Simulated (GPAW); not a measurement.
**NiI2: which magnetic order is lowest**

Wanted: the moments of NiI2 and the energy of each order that was tried.

Program: GPAW 26.7.0. Level of theory: PBE with U = 6 eV on Ni d; plane waves with GPAW's PAW setups, scalar-relativistic. Results are calculated unless marked as measured.

The database entry behind the starting cell differs from later determinations by our own check (an axis about 0.9 % short against later determinations), so it need not match the best structure at ambient conditions.

## Step 1: Set-up

The structure is trigonal, space group R-3m (No. 166). Conventional cell: a = 3.892 Å, b = 3.892 Å, c = 19.634 Å, α = 90.00°, β = 90.00°, γ = 120.00°. Ni has 6 I at 2.78 Å nearest. I has 3 Ni at 2.78 Å nearest. Farther neighbours and most contacts between anions are not listed.

As a file:

```
Ni I
1.0
     1.94600    1.12352    6.54467
    -1.94600    1.12352    6.54467
     0.00000   -2.24705    6.54467
Ni I
1 2
Direct
  0.00000 0.00000 0.00000
  0.25000 0.25000 0.25000
  0.75000 0.75000 0.75000
```

## Step 2: Start 1: ferro +

The parallel start comes first: it fits the smallest cell, keeps the most symmetry and shows whether parallel moments form. A Hubbard U of customary size acts on the open shell; it was not fitted to this crystal.

order1.py reads:

```python
import json
import numpy as np
from ase import Atoms
from ase.parallel import paropen, parprint
from gpaw import GPAW

atoms = Atoms(['Ni', 'I', 'I'],
    cell=[[1.946, 1.12352362, 6.54466667],
         [-1.946, 1.12352362, 6.54466667],
         [0.0, -2.24704725, 6.54466667]],
    scaled_positions=[[0.0, 0.0, 0.0],
         [0.25, 0.25, 0.25],
         [0.75, 0.75, 0.75]],
    pbc=True,
    magmoms=[2.0, 0.0, 0.0])
atoms.calc = GPAW(mode={'name': 'pw', 'ecut': 550},
    xc='PBE',
    kpts={'size': (10, 10, 10), 'gamma': True},
    occupations={'name': 'fermi-dirac', 'width': 0.1},
    convergence={'density': 1e-05, 'energy': 1e-05},
    maxiter=200,
    setups={'Ni': ':d,6.0'},
    symmetry={'tolerance': 1e-4},
    txt='order1.txt')
e = atoms.get_potential_energy(force_consistent=True)
res = {'free_energy': e, 'energy_sigma0': atoms.get_potential_energy(), 'fermi_energy': atoms.calc.get_fermi_level()}
res['moments'] = atoms.get_magnetic_moments().tolist()
res['total'] = atoms.get_magnetic_moment()
parprint('site moments (muB):', np.round(res['moments'], 3))
parprint(f"total moment: {res['total']:.3f} muB")
parprint(f'free energy: {e:.6f} eV')
atoms.calc.write('order1.gpw')
with paropen('results.json', 'w') as f:
    json.dump(res, f)
```

Launch:

```sh
OMP_NUM_THREADS=1 mpirun -n 4 gpaw python order1.py > order1.log
```

The program printed:

```text
UserWarning: The angles between your unit-cell vectors are 32.7, 32.7 and 32.7 degrees.  Results may be wrong!  Please Niggli-reduce your unit-cell so that the angles are closer to 90 degrees:

  from ase.build import niggli_reduce
  niggli_reduce(atoms)

UserWarning: The angles between your unit-cell vectors are 32.7, 32.7 and 32.7 degrees.  Results may be wrong!  Please Niggli-reduce your unit-cell so that the angles are closer to 90 degrees:

  from ase.build import niggli_reduce
  niggli_reduce(atoms)

UserWarning: The angles between your unit-cell vectors are 32.7, 32.7 and 32.7 degrees.  Results may be wrong!  Please Niggli-reduce your unit-cell so that the angles are closer to 90 degrees:

  from ase.build import niggli_reduce
  niggli_reduce(atoms)

UserWarning: The angles between your unit-cell vectors are 32.7, 32.7 and 32.7 degrees.  Results may be wrong!  Please Niggli-reduce your unit-cell so that the angles are closer to 90 degrees:

  from ase.build import niggli_reduce
  niggli_reduce(atoms)

site moments (muB): [1.66  0.097 0.097]
total moment: 2.000 muB
free energy: -9.023825 eV

--- order1.txt ---
Input parameters:
  mode=PW(ecut=550),
  convergence={'density': 1e-05, 'energy': 1e-05},
  kpts=MonkhorstPack(size=(10, 10, 10), gamma=True),
  maxiter=200,
  occupations=Occupations(name='fermi-dirac', width=0.1),
  setups={'Ni': ':d,6.0'},
  symmetry=Symmetry(tolerance=0.0001),
  xc=XC(name='PBE')

Diagonalizing LCAO Hamiltonian
Converting LCAO to pw mode

       I

       I

       Ni

Atoms  # Å, Bohr magnetons
|   | symbol |        x |         y |         z |    initial magnetic moments |
|---|--------|----------|-----------|-----------|-----------------------------|
| 0 |     Ni | 0.000000 |  0.000000 |  0.000000 | ( 0.0000,  0.0000,  2.0000) |
| 1 |      I | 0.000000 | -0.000000 |  4.908500 | ( 0.0000,  0.0000,  0.0000) |
| 2 |      I | 0.000000 | -0.000000 | 14.725500 | ( 0.0000,  0.0000,  0.0000) |

Unit cell  # Å
| periodic |         x |         y |        z |  lengths |    angles |
|----------|-----------|-----------|----------|----------|-----------|
|      yes |  1.946000 |  1.123524 | 6.544667 | 6.919674 | 32.666915 |
|      yes | -1.946000 |  1.123524 | 6.544667 | 6.919674 | 32.666915 |
|      yes |  0.000000 | -2.247047 | 6.544667 | 6.919674 | 32.666915 |

Number of symmetries: 12

BZ-sampling:
  Number of BZ points: 1000
  Number of IBZ points: 116

  Monkhorst-Pack size: [10, 10, 10]
  Monkhorst-Pack shift: [0.05, 0.05, 0.05]

K-points  # in reciprocal-cell coordinates
|     |                                coordinates |     weight |
|-----|--------------------------------------------|------------|
|   0 | (  0.00000000,   0.00000000,   0.00000000) | 0.00100000 |
|   1 | (  0.10000000,   0.00000000,  -0.10000000) | 0.00600000 |
|   2 | (  0.10000000,   0.00000000,   0.00000000) | 0.00600000 |
|   3 | (  0.10000000,   0.10000000,  -0.10000000) | 0.00600000 |
|   4 | (  0.10000000,   0.10000000,   0.00000000) | 0.00600000 |
|   5 | (  0.10000000,   0.10000000,   0.10000000) | 0.00200000 |
|   6 | (  0.20000000,  -0.10000000,  -0.10000000) | 0.00600000 |
|   7 | (  0.20000000,   0.00000000,  -0.20000000) | 0.00600000 |
|   8 | (  0.20000000,   0.00000000,  -0.10000000) | 0.01200000 |
|   9 | (  0.20000000,   0.00000000,   0.00000000) | 0.00600000 |
| ... |                                            |            |
| 115 | (  0.50000000,   0.50000000,   0.50000000) | 0.00100000 |

Plane wave coefficients: 2546
Cutoff: 550.0 eV

Spin-components: 2 (collinear spins)
Bands:           20
Projectors:      16
Spin-degeneracy: 1
Datatype:        complex128

Parallelization:
  kpt:    4
  domain: 1
  band:   1

Density:
  Valence electrons: 30.0
  Components: 2
  Grid points: [40 40 40]
  Charge: 0.0  # |e|

Potential:
  Grid points: [40 40 40]

species:
  Ni:
    name:    Nickel
    Z:       28.0
    valence: 16
    core:    12
    charge:  0.0  # [|e|]
    Hubbard: {U: 6.0,  # eV
              l: 2,
              scale: True}
    compensation charges:
      type: gauss
      rc: 0.36  # [Å]
      lmax: 2
    cutoffs:
      filter: 2.14  # [Å]
      core: 1.98  # [Å]
    projectors
    | kind |    occ | energy [eV] | rcut [Å] |
    |------|--------|-------------|----------|
    |   4s |  2.000 |      -5.642 |    1.164 |
    |   3p |  6.000 |     -71.394 |    1.207 |
    |   4p |  0.000 |      -1.226 |    1.207 |
    |   3d |  8.000 |      -8.875 |    1.138 |
    |    s |        |      21.570 |    1.164 |
    |    d |        |      18.337 |    1.138 |

    Using partial waves for Ni as LCAO basis

  I:
    name:    Iodine
    Z:       53.0
    valence: 7
    core:    46
    charge:  0.0  # [|e|]
    compensation charges:
      type: gauss
      rc: 0.37  # [Å]
      lmax: 2
    cutoffs:
      filter: 2.06  # [Å]
      core: 2.90  # [Å]
    projectors
    | kind |    occ | energy [eV] | rcut [Å] |
    |------|--------|-------------|----------|
    |   5s |  2.000 |     -17.382 |    1.164 |
    |   5p |  5.000 |      -7.088 |    1.164 |
    |    s |        |       9.829 |    1.164 |
    |    p |        |      20.123 |    1.164 |
    |    d |        |       0.000 |    1.164 |

    Using partial waves for I as LCAO basis

Reference energy: -428449.589780  # eV

eigensolver:
  PPCG
  Converge bands: occupied
  niter=2

density mixing:
  MSR1-Mixer
  Pratt-step length: 0.05
  Maximum mixing coefficient: 0.75
  Old densities: 10
  SVD Regularization: 0.005
  Good broyden scale: 1.0
  Trust region scale: 1.0
  Backstep threshold: 4.0
  History deletion threshold: 6.0
  Fourier metric: weight=20.0, sigma=0.015

occupation numbers:
  Fermi-Dirac:
    width: 0.1000  # eV

poisson solver:
  ecut: 4400.0  # eV

xc functional:
  name: PBE with 2 nearest neighbor stencil

convergence criteria:
- Maximum integral of absolute [dens]ity change: 1e-05 electrons / valence electron
- Maximum [total energy] change in last 3 cyles: 1e-05 eV / valence electron
- Maximum integral of absolute [eigenst]ate change: 4e-08 eV^2 / valence electron
maximum number of iterations: 200

SCF iterations
|iter     |      energy | eigst |  dens |  magmom |
|---------|-------------|-------|-------|---------|
|iter:   1|       0s |   -8.953202 | +0.13 |       |  +2.0007|
|iter:   2|      14s |   -7.310957 | -1.48 | -0.79 |  +1.9358|
|iter:   3|      32s |   -7.267737 | -1.45 | -0.93 |  +1.8820|
|iter:   4|      47s |   -7.628775 | -1.91 | -1.34 |  +1.8892|
|iter:   5|      63s |   -8.721342 | -1.33 | -1.42 |  +1.9787|
|iter:   6|      78s |   -8.986454 | -2.01 | -1.95 |  +1.9937|
|iter:   7|      92s |   -9.016434 | -3.00 | -1.81 |  +1.9359|
|iter:   8|     106s |   -9.022511 | -3.16 | -2.05 |  +1.9334|
|iter:   9|     123s |   -9.023338 | -3.31 | -2.27 |  +1.9588|
|iter:  10|     137s |   -9.023710 | -3.68 | -2.60 |  +1.9926|
|iter:  11|     151s |   -9.023763 | -5.11 | -2.89 |  +2.0011|
|iter:  12|     166s |   -9.023780c| -5.13 | -3.12 |  +2.0020|
|iter:  13|     179s |   -9.023792c| -6.08 | -3.83 |  +2.0008|
|iter:  14|     194s |   -9.023800c| -6.63 | -3.79 |  +2.0004|
|iter:  15|     211s |   -9.023806c| -6.05 | -4.11 |  +1.9996|
|iter:  16|     228s |   -9.023806c| -7.39 | -4.51 |  +1.9998|
|iter:  17|     238s |   -9.023806c| -7.75c| -4.90 |  +2.0000|
|iter:  18|     246s |   -9.023806c| -8.01c| -5.67c|  +2.0000|

Converged in 18 steps
Energy contributions relative to reference atoms: (reference = -428449.589780)

Energy contributions:
  Kinetic:          36.185884
  Coulomb:         -30.337664
  Zero:              0.007236
  External:          0.000000
  Xc:              -14.879245
  Entropy:          -0.000037
  Spinorbit:         0.000000
  ----------------------------
  Free energy:      -9.023825
  Extrapolated:     -9.023806

dipole moment: (-0.000000, 0.000000, -39.558372)  # |e|*Ang

Total magnetic moment: (0.000000, 0.000000, 1.999969)

Local magnetic moments
|        x |        y |        z |
|----------|----------|----------|
| 0.000000 | 0.000000 | 1.659793 |  # Ni   0
| 0.000000 | 0.000000 | 0.096573 |  # I    1
| 0.000000 | 0.000000 | 0.096573 |  # I    2

Fermi level: 5.454
Eigenvalues  # (at kpt = [0.000, 0.000, 0.000])
| band index |      eig [eV] | occ [0-1] |      eig [eV] | occ [0-1] |
|------------|---------------|-----------|---------------|-----------|
|          0 |       -60.571 |     1.000 |       -58.513 |     1.000 |
|        ... |               |           |               |           |
|          7 |        -1.345 |     1.000 |         0.040 |     1.000 |
|          8 |        -0.943 |     1.000 |         0.607 |     1.000 |
|          9 |        -0.943 |     1.000 |         3.399 |     1.000 |
|         10 |         0.071 |     1.000 |         3.401 |     1.000 |
|         11 |         4.198 |     1.000 |         4.312 |     1.000 |
|         12 |         4.359 |     1.000 |         4.482 |     1.000 |
|         13 |         4.359 |     1.000 |         4.482 |     1.000 |
|         14 |         4.395 |     1.000 |         6.887 |     0.000 |
|         15 |         4.395 |     1.000 |         6.890 |     0.000 |
|         16 |         8.257 |     0.000 |         8.462 |     0.000 |
|         17 |         9.348 |     0.000 |         9.420 |     0.000 |
|         18 |        11.110 |     0.000 |        11.244 |     0.000 |
|         19 |        11.110 |     0.000 |        11.246 |     0.000 |

Gap: 1.757 eV
Transition (v -> c):
  (s=0, k=83, n=15, [0.40, 0.40, 0.30]) -> (s=1, k=7, n=14, [0.20, 0.00, -0.20])
Direct/indirect transitions are different
Direct gap: 1.977 eV
Transition at: (s=0->1, k=7, n=15, [0.20, 0.00, -0.20])
```

The job ended after 4.5 min (4 MPI ranks of Intel Xeon at 2.70GHz, shared host; peak memory 1.4 GiB).

The program warns that the cell vectors are strongly skewed. A reduced cell would be the safer input.

Spin moment in the augmentation sphere by atom:

```
atom  spin moment in the augmentation sphere (μB)
 Ni1                                         1.66
  I2                                         0.10
  I3                                         0.10
```

This step gave:

```yaml
magnetization: 2.000 μB
final_state: ferromagnetic
```

After 18 cycles the largest moment stands at 1.66 μB.

(Continued in part 2 of 2.)

[Logs and program files are shortened in this print: banners, set-up blocks, solver, clock and traceback lines can be left out without a mark of their own.]

[Logs are printed without paths, hosts, clocks, repeated set-up lines and the standing remarks that a program may print on its own settings, such as how far it seeks lower states.]

[Hosts, paths, dates, database ids (printed as entryN), source tags and the programs' standing remarks are cut or masked in the printed files.]

[Where a cell is said to come from a database of computed structures, the database is the Materials Project.]
